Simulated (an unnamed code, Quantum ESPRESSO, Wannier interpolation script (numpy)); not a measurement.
**Turning the moments of MnRh**

Aim: see how the Hall vector of MnRh follows the direction of the moments.

Calculated with the unnamed code; PBEsol, plane waves, spinors with spin–orbit coupling; Wannier interpolation.

## 1. Starting point

Symmetry: P4/mmm, No. 123, tetragonal system. Conventional cell: a = 2.779 Å, b = 2.779 Å, c = 3.560 Å, α = 90.00°, β = 90.00°, γ = 90.00°. Mn has 8 Rh at 2.65 Å and 4 Mn at 2.78 Å nearest. Rh has 8 Mn at 2.65 Å and 4 Rh at 2.78 Å nearest. Farther neighbours are not listed.

The cell is taken from the Crystallography Open Database. 

## 2. SCF on spinors, the unnamed code

Without spin–orbit coupling the anomalous Hall conductivity of a collinear magnet vanishes, so the run uses two-component states. It also sets the energy scale for the windows of the Wannier step. With the coupling on, the direction of the moments lowers the symmetry and decides which components may be finite. A path through the zone is solved too, as a test for the model.

Starting order: parallel moments, majority spin along (0.00, 0.00, 1.00).

input.yaml

```yaml
crystal:
  lattice:
    - [2.7789296501, 0.0, 0.0]
    - [0.0, 2.7789296501, 0.0]
    - [0.0, 0.0, 3.56]
  atoms:
    - { symbol: Mn, position: [0.0, 0.0, 0.0], spin: 3.5, spin_axis: [0.0, 0.0, 1.0] }
    - { symbol: Rh, position: [0.5, 0.5, 0.5] }
kpoints:
  mp_grid: { grid: [8, 8, 6] }
  band_path:
    path:
      - [0.0, 0.0, 0.0]
      - [0.0, 0.5, 0.0]
      - [0.5, 0.5, 0.0]
      - [0.0, 0.0, 0.0]
      - [0.0, 0.0, 0.5]
      - [0.0, 0.5, 0.5]
    npoints: 15
scf:
  occupations: { method: fermi_dirac, width: 0.05 }
  n_extra_bands: 22
  max_iter: 120
hamiltonian:
  xc: pbesol
  pseudopotentials: { kind: nc_fr }
magnetization:
  noncollinear: true
  spin_orbit: true
basis:
  ecutwfc: 1040.0
output:
  write_bands: true
  eigenvalues: true
checkpoint:
  write: ck
```

Launch:

```console
dft run input.yaml --threads 2 --pin off --max-ram 6144MiB --backend cpu --events-out ev --progress --plain --runs-dir out
```

Numbers of over 12 decimals in the logs are rounded to 6 here.

Log:

```text
Warning: basis.ecutwfc = 1040 eV is below the records' recommended 1306.14654 eV, and the density's cutoff is lower with it unless basis.ecutrho_ratio is high enough to keep the records' density cutoff: compare with a run at a higher cutoff
scf.n_extra_bands = 22 over 32 filled bands (N_el = 32.0): the run solves 54 bands
Engine: dft, aarch64-unknown-linux-gnu
Pseudopotentials: kind: nc_fr
[...]
k-point 0: bands = [... 28 lower, 18.0738, 18.5381, 19.2020, 19.3623, 19.3699, 19.5119, 20.6892, 21.4609, ... 18 higher]
  k-point 1: bands = [... 28 lower, 17.9254, 18.5852, 19.0010, 19.1076, 19.1543, 19.1629, 20.4356, 21.1087, ... 18 higher]
  k-point 2: bands = [... 28 lower, 17.6284, 18.1796, 18.3115, 18.6733, 18.7752, 18.8875, 19.0433, 19.1595, ... 18 higher]
  k-point 59: bands = [... 28 lower, 18.1953, 18.2582, 18.2752, 18.4548, 19.7830, 19.9688, 21.0067, 21.9764, ... 18 higher]
[key lines of the parts left out:]
SCF converged after 15 iterations
Magnetization: |M| = 3.5129 μB,  M = (-0.0000, +0.0000, +3.5129) μB
Free energy (F): -6149.169587 eV
Fermi energy:    18.973362 eV
```

The job ended after 60 s (2 threads of Arm Neoverse V2, shared host; peak memory 0.68 GiB; 2 min of CPU time).

Read from the output:

```
Fermi energy  : 18.97 eV
magnetization : 3.513 μB
```

The run ends ferromagnetic, in the typed pattern.

The cutoff lies under the one recommended for these potentials, to save time; total energies need not be converged at it.

## 3. Wannier functions

Hall sums need up to millions of k-points, far too many to solve directly. Wannier functions carry the Hamiltonian from a coarse mesh to any point. States in the frozen window are kept exactly on the mesh, and the wide outer window gives the s and p orbitals states to project on.

Trial orbitals: Mn 4s, Mn 4p, Mn 3d, Rh 5s, Rh 5p and Rh 4d (36 spinor functions). The windows are counted from the Fermi energy of the run before: outer to 43.4 eV above it, frozen to 3.0 eV.

input.yaml, the sections that differ from step 2:

```yaml
kpoints:
  mp_grid: { grid: [8, 8, 6] }
checkpoint:
  read: ck
  post_process_only: true
output:
  wannier:
    kmesh: [5, 5, 4]
    projections:
      - { species: Mn, l: s, shell: 4 }
      - { species: Mn, l: p, shell: 4 }
      - { species: Mn, l: d, shell: 3 }
      - { species: Rh, l: s, shell: 5 }
      - { species: Rh, l: p, shell: 5 }
      - { species: Rh, l: d, shell: 4 }
    seedname: w
    disentanglement:
      window: [10.74, 62.33]
      frozen_window: [10.74, 21.97]
      conv_tol: 1.0e-07
      mix: 0.5
    minimise: true
    conv_tol: 1.0e-05
    max_iter: 1500
    write_tb: true
    ahc: { kmesh: [15, 15, 12], sigma_tolerance_s_per_cm: 50.0 }
# crystal, scf, hamiltonian, magnetization, basis: as in step 2
```

Log:

```text
[...]
Mn: the file doesn't list 4p, so it is added from the neutral free atom
Rh: the file doesn't list 5p, so it is added from the neutral free atom
[...]
Crystal: 2 atoms, lattice volume = 27.492 Å³
Basis set: ecut = 1040 eV, 2091 PW (Γ)
Bands: 54, of which v1, the nominal top of the filled ones, is band 32 counted from 1 (31 counted from 0)
Symmetry: 8 space group operations + 8 with time reversal
[...]
WARN: <dir> 1430 periodic images of 1430 elements of H(R) lie 4.88e-4 to 1.95e-3 Å beyond their element's nearest image, near the 9.77e-4 Å window within which an element is shared among its images; whether they share it moves the interpolated H(k) by 3.7e-2 eV (Frobenius norm, root mean square over the Brillouin zone); at the model's own mesh points H(k) does not change
[key lines of the parts left out:]
Magnetization: |M| = 3.5129 μB,  M = (+0.0000, -0.0000, +3.5129) μB
Free energy (F): -6149.169587 eV
Fermi energy:    18.973362 eV
```

It took 3.4 min on 2 threads; peak memory 1.3 GiB.

This step gave:

```
gauge-invariant spread                         : 25.07 Å²
total spread                                   : 31.41 Å²
line searches of the spread                    : 51
subspace iterations                            : 185
mean miss of frozen states between mesh points : 0.004364 eV
```

The run warns that some states missed the solver's threshold; the test on the path below shows whether that reached the model.

## 4. Berry-phase sums

The Berry curvature peaks sharply where spin–orbit coupling splits states near the Fermi energy, so the sum is repeated on finer meshes, and a temperature smooths the occupation step.

A script picks the subspace from the projections, lowers the spread by a short descent, and takes spin and orbital operators from the orthonormalised projections. Pairs of states closer than 0.02 eV are damped in the spin and orbital sums (the key broadening serves the optics alone). Meshes are rounded to multiples of the Wannier mesh, and the results are averaged over the point group, which imposes its zeros and equalities. The tops of the windows are set anew from the energies on the Wannier mesh. Vectors are given as (σ_yz, σ_zx, σ_xy). The axis is that of the majority spin, which the programs print as a positive magnetization (up less down electrons); the magnetic moment of electrons points against their spin, so papers that count along it give the other sign.

berry.in

```
seed = w
model = projections
fermi_energy = 18.97336
temperature = 300
threads = 2
electrons = 16
moments = 0.000 0.000 3.101  -0.000 0.000 0.170
meshes = 20 20 16  45 45 36  65 65 52
reduce_mesh = true
outer_window = 10.74 62.28
frozen_window = 10.74 21.97
subspace_iterations = 15
spread_steps = 150
start = atomic
broadening = 0.05
plane = -0.5 -0.0 -0.5  1 0 0  0 0 1
plane_points = 61
node_window = 0.2
node_mesh = 14
tight_binding_limit = true
bands_file = bands.tsv
path = 0 0 0  0 0.5 0  0.5 0.5 0  0 0 0  0 0 0.5  0 0.5 0.5
check_window = 1.5
```

Launch:

```console
python berry.py berry.in
```

Log:

```text
Wannier interpolation of Berry-phase quantities

 bands 88, functions 36, k-points 100 (5 5 4), neighbours 6
 states in the outer window: 64 to 71; frozen: 20 to 24
 subspace: Omega_I = 25.0614 A^2 after 15 iterations; least singular value of the projections 5.30e-02; spread descent 59 steps; share on the trial orbitals 0.9883
 total spread 40.6316 A^2
   n      centre (A)                     spread (A^2)
   1   -0.0001   -0.0001   -0.0001     1.4100
   2    0.0002   -0.0002    0.0002     1.4331
   3    0.0000    0.0000    0.0001     1.7263
   4    0.0000    0.0000   -0.0005     1.7953
   5    0.0001    0.0000    0.0000     1.6164
   6   -0.0003    0.0000    0.0000     1.7404
[...]
sums are averaged over 16 operations of the point group (8 with time reversal)
 Fermi level of the model for 16 electrons at 300 K: 18.9786 eV (+5 meV from the typed one)

 bands on the path within 1.5 eV of the Fermi level: miss against the run's own, r.m.s. 13.8 meV, largest 101 meV (1190 levels)
 model ready after 15 s

 anomalous Hall conductivity at the Fermi level (S/cm)
   mesh            T = 0: yz          zx          xy    |  T: yz          zx          xy       seconds   points summed
   20   20   16          0.0         0.0     -1307.7  |         0.0         0.0     -1010.9       8.0      6400
   45   45   36          0.0         0.0     -3254.3  |         0.0         0.0     -1342.8       9.4      7500
   65   65   52          0.0         0.0      -782.0  |         0.0         0.0      -795.9      24.4     19600
 mesh 20 20 16: spin Hall z:xy x:yz y:zx     377.8    2221.8     -52.0; orbital    1988.4    2572.0    2352.7; Nernst   0.000   0.000  -1.397
 mesh 45 45 36: spin Hall z:xy x:yz y:zx     464.4    2177.8      63.5; orbital    2239.2    2596.5    2931.3; Nernst   0.000   0.000   0.436
 mesh 65 65 52: spin Hall z:xy x:yz y:zx     412.0    2220.2     119.4; orbital    2207.3    2449.3    2882.6; Nernst   0.000   0.000   4.404
 without the off-diagonal position elements, mesh 45 45 36, at T:         0.0         0.0     -1338.7
 largest part removed by the averaging on the shifted mesh 20 20 16 (noise of model and mesh): ahc 73, shc 202, ohc 662

 at the Fermi level, T = 300 K: states below 15.999, density of states 2.506 /eV a cell
 anomalous Nernst conductivity yz zx xy (A/(m K)):     0.000     0.000     4.404
 plasma energies xx yy zz (eV):    6.022    6.022    6.739
 spin moment of the model (muB):    0.000    0.000    3.460
 orbital moment about the atoms (muB):   0.0000   0.0000   0.0208
 spin Hall conductivity ((hbar/e) S/cm); rows current, columns field
   x         0.0        0.0        0.0
             0.0        0.0     2220.2
             0.0     -119.4        0.0
   y         0.0        0.0    -2220.2
             0.0        0.0        0.0
           119.4        0.0        0.0
   z         0.0      412.0        0.0
          -412.0        0.0        0.0
             0.0        0.0        0.0
 orbital (atom-centred) Hall conductivity ((hbar/e) S/cm); rows current, columns field
   x         0.0        0.0        0.0
             0.0        0.0     2449.3
             0.0    -2882.6        0.0
   y         0.0        0.0    -2449.3
             0.0        0.0        0.0
          2882.6        0.0        0.0
   z         0.0     2207.3        0.0
         -2207.3        0.0        0.0
             0.0        0.0        0.0
[...]
curvature map on 61 x 61 points: largest |Omega| x y z (A^2)     3718.5        0.0     1406.8

 touching points of neighbouring bands within 0.2 eV: 40 found (8 s; the search isn't exhaustive)
    k (fractional)              lower band  E-EF (eV)  Chern number
  -0.1328  -0.4937   0.5000       16       0.175 line or unresolved
  -0.4937  -0.1328  -0.5000       16       0.175 line or unresolved
   0.0000   0.0000  -0.4169       19      -0.188       +1
  -0.4119  -0.4254   0.0000       11      -0.112 line or unresolved
   0.0000   0.0000  -0.2053       17       0.084 line or unresolved
  -0.4377   0.4351   0.0000       12       0.199 line or unresolved
   0.4351  -0.4377   0.0000       12       0.199 line or unresolved
   0.5000   0.5000   0.0795       11       0.055       +1
   0.4239  -0.4239   0.1073       13      -0.071       +1
  -0.4239   0.4239   0.1073       13      -0.071       +1
   0.4358   0.0287  -0.5000       15      -0.008 line or unresolved
   0.0287   0.4358   0.5000       15      -0.008 line or unresolved
   0.4239  -0.4239  -0.1073       13      -0.071       -1
  -0.4239   0.4239  -0.1073       13      -0.071       -1
   0.3935   0.0000   0.2071       17      -0.027       +1
   0.0000   0.3935   0.2071       17      -0.027       +1
   0.0284  -0.0623   0.0000       15       0.122 line or unresolved
  -0.0623   0.0284   0.0000       15       0.122 line or unresolved
  -0.4239  -0.4239   0.1073       13      -0.071       +1
  -0.3692  -0.3692   0.3845       16       0.001 line or unresolved
  -0.3935   0.0000   0.2071       17      -0.027       +1
   0.0000  -0.3935   0.2071       17      -0.027       +1
  -0.0448   0.0000   0.3660       19      -0.091       +1
   0.0000  -0.0448   0.3660       19      -0.091       +1
   0.0101   0.0711   0.0000       15       0.113 line or unresolved
   0.0711   0.0101   0.0000       15       0.113 line or unresolved
  -0.2542  -0.0065   0.5000       17       0.032 line or unresolved
  -0.0065  -0.2542   0.5000       17       0.032 line or unresolved
   0.2572  -0.0061  -0.5000       17       0.041 line or unresolved
  -0.0061   0.2573   0.5000       17       0.041 line or unresolved
  -0.4239  -0.4239  -0.1073       13      -0.071       -1
  -0.3692   0.3692  -0.3845       16       0.001 line or unresolved
   0.3692  -0.3692  -0.3845       16       0.001 line or unresolved
   0.3935   0.0000  -0.2071       17      -0.027       -1
   0.0000   0.3935  -0.2071       17      -0.027       -1
  -0.4320   0.0000  -0.2978       17       0.134       +1
   0.0000  -0.4320  -0.2978       17       0.134       +1
   0.0000   0.0000  -0.1282       15       0.166       +1
  -0.3497  -0.1026   0.3103       16       0.028       +1
  -0.1026  -0.3497   0.3103       16       0.028       +1

 done after 77 s
```

The job ended after 77 s (2 threads; peak memory 0.43 GiB).

The model follows the run's bands within 1.5 eV of the Fermi energy to 14 meV r.m.s. and 101 meV at worst, inside the 50 and 400 meV that were set as limits.

On the meshes from coarse to fine the Hall conductivity along the spin axis at 300 K reads -1011, -1343 and -796 S/cm. The last step changes it by about 69 %, so the sum is not converged.

On the meshes from coarse to fine the spin Hall component z:xy at 300 K reads 378, 464 and 412 (hbar/e) S/cm. The last step changes it by about 13 %, so the sum is not converged.

T = 300 K, mesh [65, 65, 52]. The anomalous Hall conductivity, xy by shift of the Fermi energy, zero at the neutral filling:

shift of the Fermi energy (eV), anomalous Hall conductivity, xy (S/cm) and a bar from the least value:
```
    -1.50        944 ###########################
    -1.35       1166 ##############################
    -1.20        458 ######################
    -1.05         92 #################
    -0.95       -189 ##############
    -0.80       -390 ###########
    -0.65       -697 ########
    -0.50      -1357 
    -0.35      -1311 #
    -0.20      -1284 #
    -0.05       -561 #########
     0.00       -796 #######
     0.05      -1101 ###
     0.20      -1256 #
     0.35       -980 ####
     0.50       -551 ##########
     0.65       -592 #########
     0.80       -668 ########
     0.95       -417 ###########
     1.05       -374 ############
     1.20       -190 ##############
     1.35        -97 ###############
     1.50        -44 ################
```

T = 300 K, mesh [65, 65, 52]. Spin Hall conductivity, z:xy against shift of the Fermi energy, zero at the neutral filling:

```
shift of the Fermi energy (eV)  spin Hall conductivity, z:xy ((hbar/e) S/cm)
                         -1.50                                          71.4
                         -1.35                                         -41.8
                         -1.20                                         -28.2
                         -1.05                                         -37.5
                         -0.95                                          -155
                         -0.80                                          -277
                         -0.65                                           105
                         -0.50                                           519
                         -0.35                                           572
                         -0.20                                           465
                         -0.05                                           402
                          0.00                                           412
                          0.05                                           463
                          0.20                                           539
                          0.35                                           396
                          0.50                                           326
                          0.65                                           188
                          0.80                                           213
                          0.95                                           143
                          1.05                                           118
                          1.20                                           122
                          1.35                                           206
                          1.50                                           195
```

## 5. Self-consistent run, the unnamed code

The moments are set along another axis, and the chain is run anew.

Starting order: parallel moments, majority spin along (1.00, 0.00, 0.00).

input.yaml, the sections that differ from step 3:

```yaml
crystal:
  lattice:
    - [2.7789296501, 0.0, 0.0]
    - [0.0, 2.7789296501, 0.0]
    - [0.0, 0.0, 3.56]
  atoms:
    - { symbol: Mn, position: [0.0, 0.0, 0.0], spin: 3.5, spin_axis: [1.0, 0.0, 0.0] }
    - { symbol: Rh, position: [0.5, 0.5, 0.5] }
kpoints:
  mp_grid: { grid: [8, 8, 6] }
  band_path:
    path:
      - [0.0, 0.0, 0.0]
      - [0.0, 0.5, 0.0]
      - [0.5, 0.5, 0.0]
      - [0.0, 0.0, 0.0]
      - [0.0, 0.0, 0.5]
      - [0.0, 0.5, 0.5]
    npoints: 15
output:
  write_bands: true
  eigenvalues: true
checkpoint:
  write: ck
# scf, hamiltonian, magnetization, basis: as in step 3
```

Launch:

```console
dft run input.yaml --threads 2 --pin off --max-ram 6144MiB --backend cpu --events-out ev --progress --plain --runs-dir out
```

Log:

```text
[...]
Crystal: 2 atoms, lattice volume = 27.492 Å³
Basis set: ecut = 1040 eV, 2091 PW (Γ)
Bands: 54, of which v1, the nominal top of the filled ones, is band 32 counted from 1 (31 counted from 0)
Symmetry: 4 space group operations + 4 with time reversal
[...]
k-points: 100 of 384 (time reversal used)
[...]
k-point 0: bands = [... 28 lower, 18.0672, 18.5553, 19.1699, 19.3767, 19.4405, 19.4552, 20.6887, 21.4391, ... 18 higher]
  k-point 1: bands = [... 28 lower, 17.9172, 18.6050, 19.0075, 19.0845, 19.1410, 19.1855, 20.4343, 21.1551, ... 18 higher]
  k-point 2: bands = [... 28 lower, 17.6121, 18.2513, 18.2521, 18.6975, 18.7425, 18.8975, 19.0530, 19.1533, ... 18 higher]
  k-point 99: bands = [... 28 lower, 18.2161, 18.2286, 18.2642, 18.4528, 19.7839, 19.9682, 21.0079, 21.9766, ... 18 higher]
[key lines of the parts left out:]
SCF converged after 15 iterations
Magnetization: |M| = 3.5101 μB,  M = (+3.5101, +0.0000, -0.0000) μB
Free energy (F): -6149.169765 eV
Fermi energy:    18.973815 eV
```

It took 87 s on 2 threads; peak memory 0.85 GiB.

Numbers from this step:

```
Fermi energy  : 18.97 eV
magnetization : 3.510 μB
```

The run ends ferromagnetic, in the typed pattern.

(Part 1 of 2 ends here.)

[Logs and program files are shortened in this print: banners, set-up blocks, solver, clock and traceback lines can be left out without a mark of their own.]

[Logs are printed without paths, hosts, clocks, repeated set-up lines and the standing remarks that a program may print on its own settings, such as how far it seeks lower states.]

[Hosts, paths, dates, database ids (printed as entryN), source tags and the programs' standing remarks are cut or masked in the printed files.]

[Where a cell is said to come from a database of computed structures, the database is the Materials Project.]

[Lattice constants of own cells that a recipe calls measured were typed without a cited source.]

[This study's Quantum ESPRESSO runs used version 7.5.]
